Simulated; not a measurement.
# MgF2 (P4_2/mnm): P_F, q = +1

One charge state (+1) of a substitutional impurity in MgF2 (P4_2/mnm), run in a cell of 72 host atoms with 1 F taken out and 1 P put in.

Calculated with an electronic-structure code; plane-wave PAW DFT, PBEsol; relaxation and single points of a defect supercell at fixed charge in a uniform background.

## 1. The structure

The cell holds 72 atoms: 24 Mg, 47 F and 1 P. Its edges and angles: a = 9.279 Å, b = 9.279 Å, c = 9.191 Å, α = 90.0°, β = 90.0°, γ = 90.0°. It derives from MgF2 (space group P4_2/mnm). Nearest the centre at fractional (0.402, 0.598, 0.500): P28 at 0.00 Å, Mg25 at 1.99 Å, Mg62 at 2.00 Å, Mg68 at 2.00 Å, F48 at 2.58 Å, F29 at 2.82 Å, F15 at 2.82 Å, F35 at 2.82 Å. The cell carries charge +1.

Structure file:

```xyz
72
Lattice="9.2787 0.0000 0.0000 0.0000 9.2787 0.0000 0.0000 0.0000 9.1909" Properties=species:S:1:pos:R:3 pbc="T T T"
Mg    2.3197    2.3197    1.5318
Mg    0.0000    0.0000    0.0000
F     3.2315    3.2315    0.0000
F     3.7276    0.9118    1.5318
F     1.4079    1.4079    0.0000
F     0.9118    3.7276    1.5318
Mg    2.3197    2.3197    4.5955
Mg    0.0000    0.0000    3.0636
F     3.2315    3.2315    3.0636
F     3.7276    0.9118    4.5955
F     1.4079    1.4079    3.0636
F     0.9118    3.7276    4.5955
Mg    2.3197    2.3197    7.6591
Mg    0.0000    0.0000    6.1273
F     3.2315    3.2315    6.1273
F     3.7276    0.9118    7.6591
F     1.4079    1.4079    6.1273
F     0.9118    3.7276    7.6591
Mg    2.3197    6.9591    1.5318
Mg    0.0000    4.6394    0.0000
F     3.2315    7.8709    0.0000
F     3.7276    5.5512    1.5318
F     1.4079    6.0472    0.0000
F     0.9118    8.3669    1.5318
Mg    2.3197    6.9591    4.5955
Mg    0.0000    4.6394    3.0636
F     3.2315    7.8709    3.0636
P     3.7276    5.5512    4.5955
F     1.4079    6.0472    3.0636
F     0.9118    8.3669    4.5955
Mg    2.3197    6.9591    7.6591
Mg    0.0000    4.6394    6.1273
F     3.2315    7.8709    6.1273
F     3.7276    5.5512    7.6591
F     1.4079    6.0472    6.1273
F     0.9118    8.3669    7.6591
Mg    6.9591    2.3197    1.5318
Mg    4.6394    0.0000    0.0000
F     7.8709    3.2315    0.0000
F     8.3669    0.9118    1.5318
F     6.0472    1.4079    0.0000
F     5.5512    3.7276    1.5318
Mg    6.9591    2.3197    4.5955
Mg    4.6394    0.0000    3.0636
F     7.8709    3.2315    3.0636
F     8.3669    0.9118    4.5955
F     6.0472    1.4079    3.0636
F     5.5512    3.7276    4.5955
Mg    6.9591    2.3197    7.6591
Mg    4.6394    0.0000    6.1273
F     7.8709    3.2315    6.1273
F     8.3669    0.9118    7.6591
F     6.0472    1.4079    6.1273
F     5.5512    3.7276    7.6591
Mg    6.9591    6.9591    1.5318
Mg    4.6394    4.6394    0.0000
F     7.8709    7.8709    0.0000
F     8.3669    5.5512    1.5318
F     6.0472    6.0472    0.0000
F     5.5512    8.3669    1.5318
Mg    6.9591    6.9591    4.5955
Mg    4.6394    4.6394    3.0636
F     7.8709    7.8709    3.0636
F     8.3669    5.5512    4.5955
F     6.0472    6.0472    3.0636
F     5.5512    8.3669    4.5955
Mg    6.9591    6.9591    7.6591
Mg    4.6394    4.6394    6.1273
F     7.8709    7.8709    6.1273
F     8.3669    5.5512    7.6591
F     6.0472    6.0472    6.1273
F     5.5512    8.3669    7.6591
```

Screening for the image-charge correction: ε∞ = (2.03, 2.03, 2.06), ε0 = (5.73, 5.73, 4.84), from a response run on this crystal (DFPT, PBEsol) at that run's own cell.

The cell's shortest repeat is 9.2 Å.

The run is spin-polarised, with the moment locked to 1 μB.

## 2. Relaxation, PBEsol

Random displacements of about 0.05 Å break the site symmetry at the start, so that the relaxation can reach a distorted minimum if there is one. Forces are taken at one point at (¼, ¼, ¼). The cell holds 1 electron fewer than the neutral one, with a uniform background that keeps it neutral on the whole. The electron count is odd, so at least one spin is unpaired; this run locks the moment at 1 μB.

Input file qp1_M1.relax/input.yaml:

```yaml
crystal:
  lattice:
    - [4.63936861, 0.0, 0.0]
    - [0.0, 4.63936861, 0.0]
    - [0.0, 0.0, 3.06364118]
  atoms:
    - { symbol: Mg, position: [0.5, 0.5, 0.5] }
    - { symbol: Mg, position: [0.0, 0.0, 0.0] }
    - { symbol: F, position: [0.69653738, 0.69653738, 0.0] }
    - { symbol: F, position: [0.80346262, 0.19653738, 0.5] }
    - { symbol: F, position: [0.30346262, 0.30346262, 0.0] }
    - { symbol: F, position: [0.19653738, 0.80346262, 0.5] }
  supercell: [2, 2, 3]
  defects: [{ substitution: { at: 27, symbol: P } }]
total_charge: 1
basis:
  ecutwfc: 420
  xc_grid: 2
hamiltonian:
  xc: pbesol
  pseudopotentials: { kind: paw, paw: { folder: soft_1 }, xc_functional: pbe }
kpoints:
  mp_grid: { grid: [1, 1, 1], shift: [0.25, 0.25, 0.25] }
magnetization:
  spin_polarized: true
  initial_magnetization: 1
  spin_locking: { lock_magnetization: hard }
scf:
  occupations: { method: fixed }
  max_iter: 60
output:
  forces: true
  charged_corrections: { epsilon: [2.03, 2.03, 2.06], static_epsilon: [5.73, 5.73, 4.84] }
relax:
  f_tol: 0.02
  max_steps: 80
  random_displacement: { amplitude: 0.05, seed: 607 }
checkpoint:
  write: "../qp1_M1.relax.run"
  compress: false
  write_wavefunctions: true
  write_every: 100000
```

Run with:

```
> dft run input.yaml --threads 4 --pin off --max-ram 15073MiB --backend cpu --events-out ev --progress --plain --runs-dir out
```

Numbers of over 12 decimals in the logs are rounded to 6 here.

Log:

```text
[... repeated set-up lines and file paths are left out, and long positions are rounded to six places ...]
Engine: dft, aarch64-unknown-linux-gnu
Pseudopotentials: kind: paw
Pseudopotential: Mg, paw, valence charge 10, recommended cutoff 420 eV (normal), soft_1/Mg.paw
Pseudopotential: F, paw, valence charge 7, recommended cutoff 420 eV (normal), soft_1/F.paw
Pseudopotential: P, paw, valence charge 5, recommended cutoff 420 eV (normal), soft_1/P.paw
Functional definition: PBEsol
  exchange = pbesol_x
  correlation = pbesol_c
Crystal: 72 atoms, lattice volume = 791.292 Å³
Basis set: ecut = 420 eV, 15483 PW (Γ), exchange–correlation on 128×128×128 points (8 copies of the dense FFT grid, shifted against one another)
Bands: 359, of which v1, the nominal top of the filled ones, is band 287 counted from 1 (286 counted from 0)
Symmetry: 1 space group operations
k-points: 1
Non-local potential: Mg, projectors of the file, l = 0: 3, l = 1: 2, l = 2: 1
Non-local potential: F, projectors of the file, l = 0: 2, l = 1: 2, l = 2: 1
Non-local potential: P, projectors of the file, l = 0: 2, l = 1: 2, l = 2: 1
PAW form: soft (Blöchl's): semilocal exchange-correlation on the pseudo side does not see the compensation charge
PAW frozen core: Mg, regenerated for the run's functional, and the local potential with it (the file was generated under x = pbe(κ = 0.804, μ = 0.219515), c = pbe(β = 0.066725))
PAW frozen core: F, regenerated for the run's functional, and the local potential with it (the file was generated under x = pbe(κ = 0.804, μ = 0.219515), c = pbe(β = 0.066725))
PAW frozen core: P, regenerated for the run's functional, and the local potential with it (the file was generated under x = pbe(κ = 0.804, μ = 0.219515), c = pbe(β = 0.066725))
PAW one-centre angular grid: Mg, 110 points (default); XC on 64 Gauss nodes
PAW one-centre angular grid: F, 110 points (default); XC on 64 Gauss nodes
PAW one-centre angular grid: P, 110 points (default); XC on 64 Gauss nodes
Initial density: superposition of atomic densities (chi_scale 0.1, normalization cell, long waves kept (reshape's long-wave potential 0.66 eV rms))
Starting moments: Σ|m| = 1 μB on 72 of 72 sites
Initial wavefunctions: pseudopotential atomic-orbital guess
Functional: x = pbesol(κ = 0.804, μ = 0.123457), c = pbesol(β = 0.046)
SCF iter   1: F=—  HF=-84400.661100 eV  |F-HF|=—  |Δ(HF+E_count)|=         —  Δρ=6.84e-2 (↑6.37e-2 ↓6.84e-2)  dr2=1.50e2  dr2_m=2.11e-1  M=1.000 μB ∫|m|=1.050 μB  β_m=0.30  ethr=3.10e-3  ⟨swp⟩=5.0  Hψ=2142  notcnv=0  defer=140
preconditioner: auto → Resta (q_TF=auto, 2.585 Å⁻¹)  ε∞=3.1  [insulator: Δε(μ)=0.103 eV  Ē_g=17.764 eV  n_scr=250 (ndim 8)  ℏωp=25.8 eV  f_vac=0.002  ε∞_Penn≈3.1]
spin=Collinear: Resta preconditioning applied to the charge; magnetization (m = ρ↑ − ρ↓) channel mixes plain (no charge-response kernel on spin).
SCF iter   2: F=—  HF=-84373.945297 eV  |F-HF|=—  |Δ(HF+E_count)|=    2.67e1  Δρ=3.81e-2 (↑3.60e-2 ↓3.81e-2)  dr2=3.44e1  dr2_m=1.71e-1  M=1.000 μB ∫|m|=1.091 μB  β_m=0.37  ethr=3.10e-3  ⟨swp⟩=3.0  Hψ=1304  notcnv=0  defer=140
SCF iter   3: F=—  HF=-84366.579216 eV  |F-HF|=—  |Δ(HF+E_count)|=    7.37e0  Δρ=2.10e-2 (↑2.02e-2 ↓2.10e-2)  dr2=1.24e1  dr2_m=8.32e-2  M=1.000 μB ∫|m|=1.084 μB  β_m=0.58  ethr=3.10e-3  ⟨swp⟩=2.0  Hψ=1296  notcnv=0  defer=138
SCF iter   4: F=—  HF=-84363.678241 eV  |F-HF|=—  |Δ(HF+E_count)|=    2.90e0  Δρ=7.87e-3 (↑7.16e-3 ↓7.87e-3)  dr2=1.70e0  dr2_m=1.67e-2  M=1.000 μB ∫|m|=1.066 μB  β_m=0.58  ethr=2.16e-3  ⟨swp⟩=3.0  Hψ=1296  notcnv=0  defer=140
SCF iter   5: F=—  HF=-84363.317657 eV  |F-HF|=—  |Δ(HF+E_count)|=   3.61e-1  Δρ=3.39e-3 (↑3.05e-3 ↓3.39e-3)  dr2=2.65e-1  dr2_m=3.64e-3  M=1.000 μB ∫|m|=1.070 μB  β_m=0.62  ethr=2.97e-4  ⟨swp⟩=3.0  Hψ=972  notcnv=0  defer=141
SCF iter   6: F=—  HF=-84363.346789 eV  |F-HF|=—  |Δ(HF+E_count)|=   2.91e-2  Δρ=4.61e-3 (↑4.61e-3 ↓3.75e-3)  dr2=4.81e-1  dr2_m=2.95e-3  M=1.000 μB ∫|m|=1.089 μB  β_m=0.49  ethr=4.63e-5  ⟨swp⟩=3.0  Hψ=1148  notcnv=0  defer=141
SCF iter   7: F=—  HF=-84363.318736 eV  |F-HF|=—  |Δ(HF+E_count)|=   2.81e-2  Δρ=1.07e-3 (↑9.22e-4 ↓1.07e-3)  dr2=2.53e-2  dr2_m=3.77e-4  M=1.000 μB ∫|m|=1.066 μB  β_m=0.49  ethr=4.63e-5  ⟨swp⟩=2.5  Hψ=876  notcnv=0  defer=141
SCF iter   8: F=—  HF=-84363.323359 eV  |F-HF|=—  |Δ(HF+E_count)|=   4.62e-3  Δρ=5.42e-4 (↑5.42e-4 ↓4.82e-4)  dr2=4.21e-3  dr2_m=8.23e-4  M=1.000 μB ∫|m|=1.079 μB  β_m=0.67  ethr=4.41e-6  ⟨swp⟩=2.0  Hψ=965  notcnv=0  defer=141
SCF iter   9: F=—  HF=-84363.335352 eV  |F-HF|=—  |Δ(HF+E_count)|=   1.20e-2  Δρ=1.77e-3 (↑1.77e-3 ↓1.45e-3)  dr2=4.37e-3  dr2_m=1.78e-2  M=1.000 μB ∫|m|=1.248 μB  β_m=0.83  ethr=7.35e-7  ⟨swp⟩=3.0  Hψ=1326  notcnv=0  defer=141  recentre
SCF iter  10: F=-84363.435671 eV  HF=-84363.387303 eV  |F-HF|=4.84e-2  |Δ(HF+E_count)|=   5.20e-2  Δρ=4.02e-3 (↑4.02e-3 ↓3.11e-3)  dr2=8.93e-2  dr2_m=7.11e-2  M=1.000 μB ∫|m|=1.646 μB  β_m=0.75  ethr=7.35e-7  ⟨swp⟩=3.0  Hψ=1394  notcnv=0  defer=141
SCF iter  11: F=-84363.406603 eV  HF=-84363.361602 eV  |F-HF|=4.50e-2  |Δ(HF+E_count)|=   2.57e-2  Δρ=2.95e-3 (↑2.95e-3 ↓1.80e-3)  dr2=1.65e-2  dr2_m=3.91e-2  M=1.000 μB ∫|m|=1.462 μB  β_m=0.25  ethr=7.35e-7  ⟨swp⟩=3.0  Hψ=1458  notcnv=0  defer=141  recentre
SCF iter  12: F=-84363.463953 eV  HF=-84363.423212 eV  |F-HF|=4.07e-2  |Δ(HF+E_count)|=   6.16e-2  Δρ=2.56e-3 (↑2.37e-3 ↓2.56e-3)  dr2=2.46e-2  dr2_m=3.80e-2  M=1.000 μB ∫|m|=1.684 μB  β_m=0.54  ethr=7.35e-7  ⟨swp⟩=3.5  Hψ=1593  notcnv=0  defer=141
SCF iter  13: F=-84363.490198 eV  HF=-84363.490254 eV  |F-HF|=5.62e-5  |Δ(HF+E_count)|=   6.70e-2  Δρ=7.97e-4 (↑7.97e-4 ↓6.55e-4)  dr2=5.89e-3  dr2_m=2.06e-3  M=1.000 μB ∫|m|=1.813 μB  β_m=0.60  ethr=7.35e-7  ⟨swp⟩=4.5  Hψ=2043  notcnv=0  defer=141
SCF iter  14: F=-84363.494261 eV  HF=-84363.494737 eV  |F-HF|=4.76e-4  |Δ(HF+E_count)|=   4.48e-3  Δρ=3.67e-4 (↑3.32e-4 ↓3.67e-4)  dr2=1.64e-3  dr2_m=4.60e-4  M=1.000 μB ∫|m|=1.867 μB  β_m=0.65  ethr=7.35e-7  ⟨swp⟩=3.0  Hψ=1402  notcnv=0  defer=141
SCF iter  15: F=-84363.491717 eV  HF=-84363.488443 eV  |F-HF|=3.27e-3  |Δ(HF+E_count)|=   6.29e-3  Δρ=1.07e-3 (↑8.77e-4 ↓1.07e-3)  dr2=7.50e-3  dr2_m=5.13e-3  M=1.000 μB ∫|m|=1.824 μB  β_m=0.78  ethr=2.87e-7  ⟨swp⟩=4.0  Hψ=1738  notcnv=0  defer=141  recentre
SCF iter  16: F=-84363.495142 eV  HF=-84363.495325 eV  |F-HF|=1.83e-4  |Δ(HF+E_count)|=   6.88e-3  Δρ=2.11e-4 (↑1.19e-4 ↓2.11e-4)  dr2=4.87e-4  dr2_m=9.10e-5  M=1.000 μB ∫|m|=1.859 μB  β_m=0.81  ethr=2.87e-7  ⟨swp⟩=4.0  Hψ=1737  notcnv=0  defer=141
[...]
relax step  10: F+E_penalty+E_count = -84369.14638499 eV  Δ(F+E_penalty+E_count) = -1.879e-1 eV  max|allowed force component| = 5.729e-1 eV/Å  Δτ_max = 0.1950 Å  (6 SCF iters, dr2 threshold 1.00e-4 eV, accepted)
relax step  11: F+E_penalty+E_count = -84369.19622180 eV  Δ(F+E_penalty+E_count) = -4.984e-2 eV  max|allowed force component| = 3.919e-1 eV/Å  Δτ_max = 0.0666 Å  (6 SCF iters, dr2 threshold 1.00e-4 eV, accepted)
relax step  12: F+E_penalty+E_count = -84369.22363177 eV  Δ(F+E_penalty+E_count) = -2.741e-2 eV  max|allowed force component| = 1.461e-1 eV/Å  Δτ_max = 0.0941 Å  (5 SCF iters, dr2 threshold 7.18e-5 eV, accepted)
relax step  13: F+E_penalty+E_count = -84369.22528875 eV  Δ(F+E_penalty+E_count) = -1.657e-3 eV  max|allowed force component| = 4.935e-2 eV/Å  Δτ_max = 0.0121 Å  (6 SCF iters, dr2 threshold 2.97e-6 eV, accepted)
relax step  14: F+E_penalty+E_count = -84369.22557709 eV  Δ(F+E_penalty+E_count) = -2.883e-4 eV  max|allowed force component| = 2.501e-2 eV/Å  Δτ_max = 0.0113 Å  (7 SCF iters, accepted)
SCF iter   1: F=—  HF=-84369.223994 eV  |F-HF|=—  |Δ(HF+E_count)|=         —  Δρ=1.72e-4 (↑1.72e-4 ↓1.60e-4)  dr2=3.67e-4  dr2_m=7.33e-6  M=1.000 μB ∫|m|=1.071 μB  β_m=0.30  ethr=6.57e-7  ⟨swp⟩=5.0  Hψ=1383  notcnv=0  defer=141
SCF iter   2: F=—  HF=-84369.223956 eV  |F-HF|=—  |Δ(HF+E_count)|=   3.88e-5  Δρ=1.20e-4 (↑1.20e-4 ↓1.12e-4)  dr2=1.71e-4  dr2_m=3.73e-6  M=1.000 μB ∫|m|=1.071 μB  β_m=0.62  ethr=6.41e-8  ⟨swp⟩=2.0  Hψ=1165  notcnv=0  defer=135
SCF iter   3: F=—  HF=-84369.223923 eV  |F-HF|=—  |Δ(HF+E_count)|=   3.22e-5  Δρ=1.50e-5 (↑1.50e-5 ↓1.47e-5)  dr2=3.87e-6  dr2_m=5.73e-8  M=1.000 μB ∫|m|=1.071 μB  β_m=0.62  ethr=2.98e-8  ⟨swp⟩=2.0  Hψ=1115  notcnv=0  defer=135
SCF iter   4: F=—  HF=-84369.225727 eV  |F-HF|=—  |Δ(HF+E_count)|=   1.80e-3  Δρ=6.18e-6 (↑5.37e-6 ↓6.18e-6)  dr2=5.72e-7  dr2_m=1.57e-8  M=1.000 μB ∫|m|=1.071 μB  β_m=0.65  ethr=6.75e-10  ⟨swp⟩=3.0  Hψ=1371  notcnv=0  defer=135
iter 5 did not close the SCF: its close was put off for a magnetic moment that had not settled (scf_convergence_deferred on its scf_iter line)
SCF iter   5: F=-84369.225727 eV  HF=-84369.225727 eV  |F-HF|=1.76e-8  |Δ(HF+E_count)|=   9.58e-8  Δρ=1.51e-6 (↑1.42e-6 ↓1.51e-6)  dr2=4.00e-8  dr2_m=2.19e-9  M=1.000 μB ∫|m|=1.071 μB  β_m=0.79  ethr=1.75e-11  ⟨swp⟩=4.0  Hψ=2265  notcnv=0
SCF iter   6: F=-84369.225727 eV  HF=-84369.225727 eV  |F-HF|=4.35e-9  |Δ(HF+E_count)|=   2.50e-8  Δρ=7.01e-7 (↑6.50e-7 ↓7.01e-7)  dr2=8.68e-9  dr2_m=1.52e-10  M=1.000 μB ∫|m|=1.071 μB  ethr=6.98e-12  ⟨swp⟩=2.0  Hψ=2165  notcnv=0
SCF 15 converged in 6 iterations: F = -84369.225727 eV  dr2 = 8.68e-9
relax step  15: F+E_penalty+E_count = -84369.22572728 eV  Δ(F+E_penalty+E_count) = -1.502e-4 eV  max|allowed force component| = 3.152e-3 eV/Å  Δτ_max = 0.0040 Å  (6 SCF iters, accepted)
NSCF: frozen V_eff on 1 k-points
the band table was solved once a step of the walk had ended and its energy, with any forces and stress, was formed, with the checks that follow a solve (2922 applications of the Hamiltonian). They found nothing against the state; [...]
SCF converged after 6 iterations
Stability checked in part: among states of this total moment the steps that led to this state did not find it unstable. No probe was made; neither looks for a lower state of another moment (fixed_total_moment; see scf.lower_state_search)
Magnetization: 1.0000 μB (287.0000 up, 286.0000 down)
Absolute magnetization: 1.0715 μB (∫|ρ↑−ρ↓|, with the PAW one-centre terms)
Spin contamination: 0.0034 ħ² per cell (⟨S²⟩ above its minimum at these occupations)
Per-site moments (μB) at R_I (Å): [(1.1099108857636547e-5, 0.807938), (4.554012908940027e-6, 0.815577), (0.000309462, 0.816670), [... 69 left out ...]
Free energy (F): -84369.225727 eV
Harris-Foulkes:  -84369.225727 eV  (|F-HF|=4.35e-9)
Internal energy: -84369.225727 eV  (E = F + TS)
E sigma→0 (E₀):  -84369.225727 eV
Fermi energy:    5.595831 (↑ 5.358448, ↓ 5.595831) eV
--- Per-component energies (eV) ---
  E_band       = -9754.596150
  E_kinetic    = 11116.283457
  E_local      = -66184.514807  (includes V_loc(G=0)·N_el)
  E_nonlocal   = 8832.792132
  E_hartree    = 23221.508525
  E_xc         = -4298.067002
  E_vxc        = -5519.589495  (∫ρ·V_xc dr)
  E_paw        = -16817.269499  (= ΣΔE_a)
  E_vpaw       = -4442.610317  (= ΣTr[D̂ρ^β])
  E_aug_tail   = 0.028524  (compensation charges beyond the density's cutoff)
  E_ewald      = -40243.440655
  E_core_change = 3.453597  (= ΣΔE_core)
  E_smearing   = -0.000000  (= −TS)
  E_closure    = 0.000000  (closes the sum)
  E_deformation_potential = 13.025802  (in the stress; not in F)
  Σ components = -84369.225727   (vs F -84369.225727, Δ=0.00e0)
--- Forces (eV/Å), atoms counted from 1 ---
  atom   1  Mg    -0.00031312     0.00023660    -0.00038860
  atom   2  Mg    -0.00030567     0.00034357    -0.00018846
  [... 12 atoms left out ...]
  atom  15  F     -0.00004871    -0.00028204    -0.00023015
  [... 9 atoms left out ...]
  atom  25  Mg    -0.00015913     0.00131512     0.00031654
  [... 2 atoms left out ...]
  atom  28  P      0.00049152    -0.00155217    -0.00029313
  atom  29  F     -0.00028078     0.00052905    -0.00118239
  [... 3 atoms left out ...]
  atom  33  F     -0.00002620     0.00019411    -0.00107624
  [... 1 atom left out ...]
  atom  35  F     -0.00051158     0.00040314     0.00106192
  [... 12 atoms left out ...]
  atom  48  F     -0.00051488    -0.00008765     0.00007580
  [... 13 atoms left out ...]
  atom  62  Mg    -0.00012010    -0.00061092    -0.00048073
  [... 5 atoms left out ...]
  atom  68  Mg    -0.00006400    -0.00078193     0.00067861
  [... 2 atoms left out ...]
  atom  71  F     -0.00051099    -0.00113114    -0.00014313
  [... 1 atom left out ...]
  max |Σ_I F_I| component: 5.27e-5 eV/Å
--- Charged-cell corrections in eV (Makov–Payne, q = +1.000 e, ε = [5.730, 5.730, 4.840]) ---
  F (periodic)     = -84369.225727  (uncorrected; the corrections below are reported, never added to it)
  E_corr1          = +0.406973  (monopole, q²α_M/2ε̄L, of the cell on which ε is isotropic)
  F Makov-Payne    = -84368.818755  (F + E_corr1; no measured alignment; for a localised charge, not one spread in a band: unchecked)
  no potential alignment in this run, which stands beside a crystal: run the host's input off dft write-host-input, and read the two finished runs by dft place-levels (neither reads a slab, a wire or a sheet, whose cell leaves a vacuum)
--- Band table (eV) ---
  k-point 0 ↑: bands = ["-68.4073", "-68.3865", "-68.3860", "-68.1352", [... 351 left out ...] "17.8919", "17.9579", "18.0044", "18.0710"]
  k-point 0 ↓: bands = ["-68.4073", "-68.3864", "-68.3859", "-68.1295", [... 351 left out ...] "17.8995", "17.9788", "18.0240", "18.0836"]
--- Relaxed structure (15 steps of the walk, 15 accepted, 0 SCFs on fresh bases) ---
  F+E_penalty+E_count = -84369.22572728 eV   max|allowed force component| = 3.152e-3 eV/Å
  atoms:
    - { symbol: Mg, position: [0.249951, 0.253212, 0.164752] }
    - { symbol: Mg, position: [0.002205, -0.001333, 0.000148] }
    [... 12 atoms left out ...]
    - { symbol: F, position: [0.352198, 0.350552, 0.664553] }
    [... 9 atoms left out ...]
    - { symbol: Mg, position: [0.207347, 0.771964, 0.500040] }
    [... 2 atoms left out ...]
    - { symbol: P, position: [0.438310, 0.672636, 0.500314] }
    - { symbol: F, position: [0.149166, 0.651565, 0.332973] }
    [... 3 atoms left out ...]
    - { symbol: F, position: [0.323294, 0.876665, 0.677101] }
    [... 1 atom left out ...]
    - { symbol: F, position: [0.149226, 0.651566, 0.667198] }
    [... 12 atoms left out ...]
    - { symbol: F, position: [0.597322, 0.383628, 0.500126] }
    [... 13 atoms left out ...]
    - { symbol: Mg, position: [0.522679, 0.480263, 0.323136] }
    [... 5 atoms left out ...]
    - { symbol: Mg, position: [0.522785, 0.480260, 0.677178] }
    [... 2 atoms left out ...]
    - { symbol: F, position: [0.677428, 0.632109, 0.672513] }
    [... 1 atom left out ...]
```

It took 9 min on 4 threads of Arm Neoverse V1, shared host; peak memory 3.2 GiB; 36 min of CPU time.

Relaxation path:

```
step  energy less that of the first step (eV)  largest force component (eV/Å)
   1                                   0.0000                          7.8703
   2                                  -3.0938                          3.6696
   3                                  -4.7710                          1.2169
   4                                  -5.1150                          0.2855
   5                                  -5.1701                          0.2390
   6                                  -5.1856                          0.1445
   7                                  -5.2022                          0.1695
   8                                  -5.3011                          0.5894
   9                                  -5.4631                          0.7553
  10                                  -5.6510                          0.5729
  11                                  -5.7008                          0.3919
  12                                  -5.7282                          0.1461
  13                                  -5.7299                          0.0494
  14                                  -5.7302                          0.0250
  15                                  -5.7303                          0.0032
```

The atoms that moved most (Å, from the sites as typed, ahead of the random displacement, the mean shift of all atoms taken out):

```
atom      dx      dy      dz  length
 F66  -0.398  -0.710   0.000   0.814
 P28   0.340   0.695   0.002   0.774
Mg25  -0.395   0.209  -0.001   0.446
 F27  -0.231   0.268  -0.095   0.367
 F33  -0.231   0.268   0.095   0.366
 F71   0.239  -0.177   0.052   0.303
 F65   0.238  -0.177  -0.052   0.301
Mg68   0.212  -0.178   0.095   0.293
```

The largest force component ends at 0.0032 eV/Å, within the tolerance of 0.02 eV/Å. The energy fell by 5.73 eV, counted from the randomly displaced start.

Neighbours of P28 at the end:

```
atom  distance (Å)
 F66         1.780
Mg25         2.333
Mg68         2.538
Mg62         2.540
 F33         2.713
 F27         2.716
 F65         2.751
 F71         2.751
```

Among the atoms that came to bonding distance: F66–P28 1.78 Å (from 3.35).

(Part 1 of 2 ends here.)

[Logs are printed without paths, hosts, clocks, repeated set-up lines and the standing remarks that a program may print on its own settings, such as how far it seeks lower states.]

[Hosts, paths, dates, database ids (printed as entryN), source tags and the programs' standing remarks are cut or masked in the printed files.]

[A defect's name tells the site on which it was built; relaxed atoms can leave that site.]

[For some hosts the program warned that the k-mesh of the response run may be too coarse for force constants and the static dielectric constant; such warnings are not shown here.]
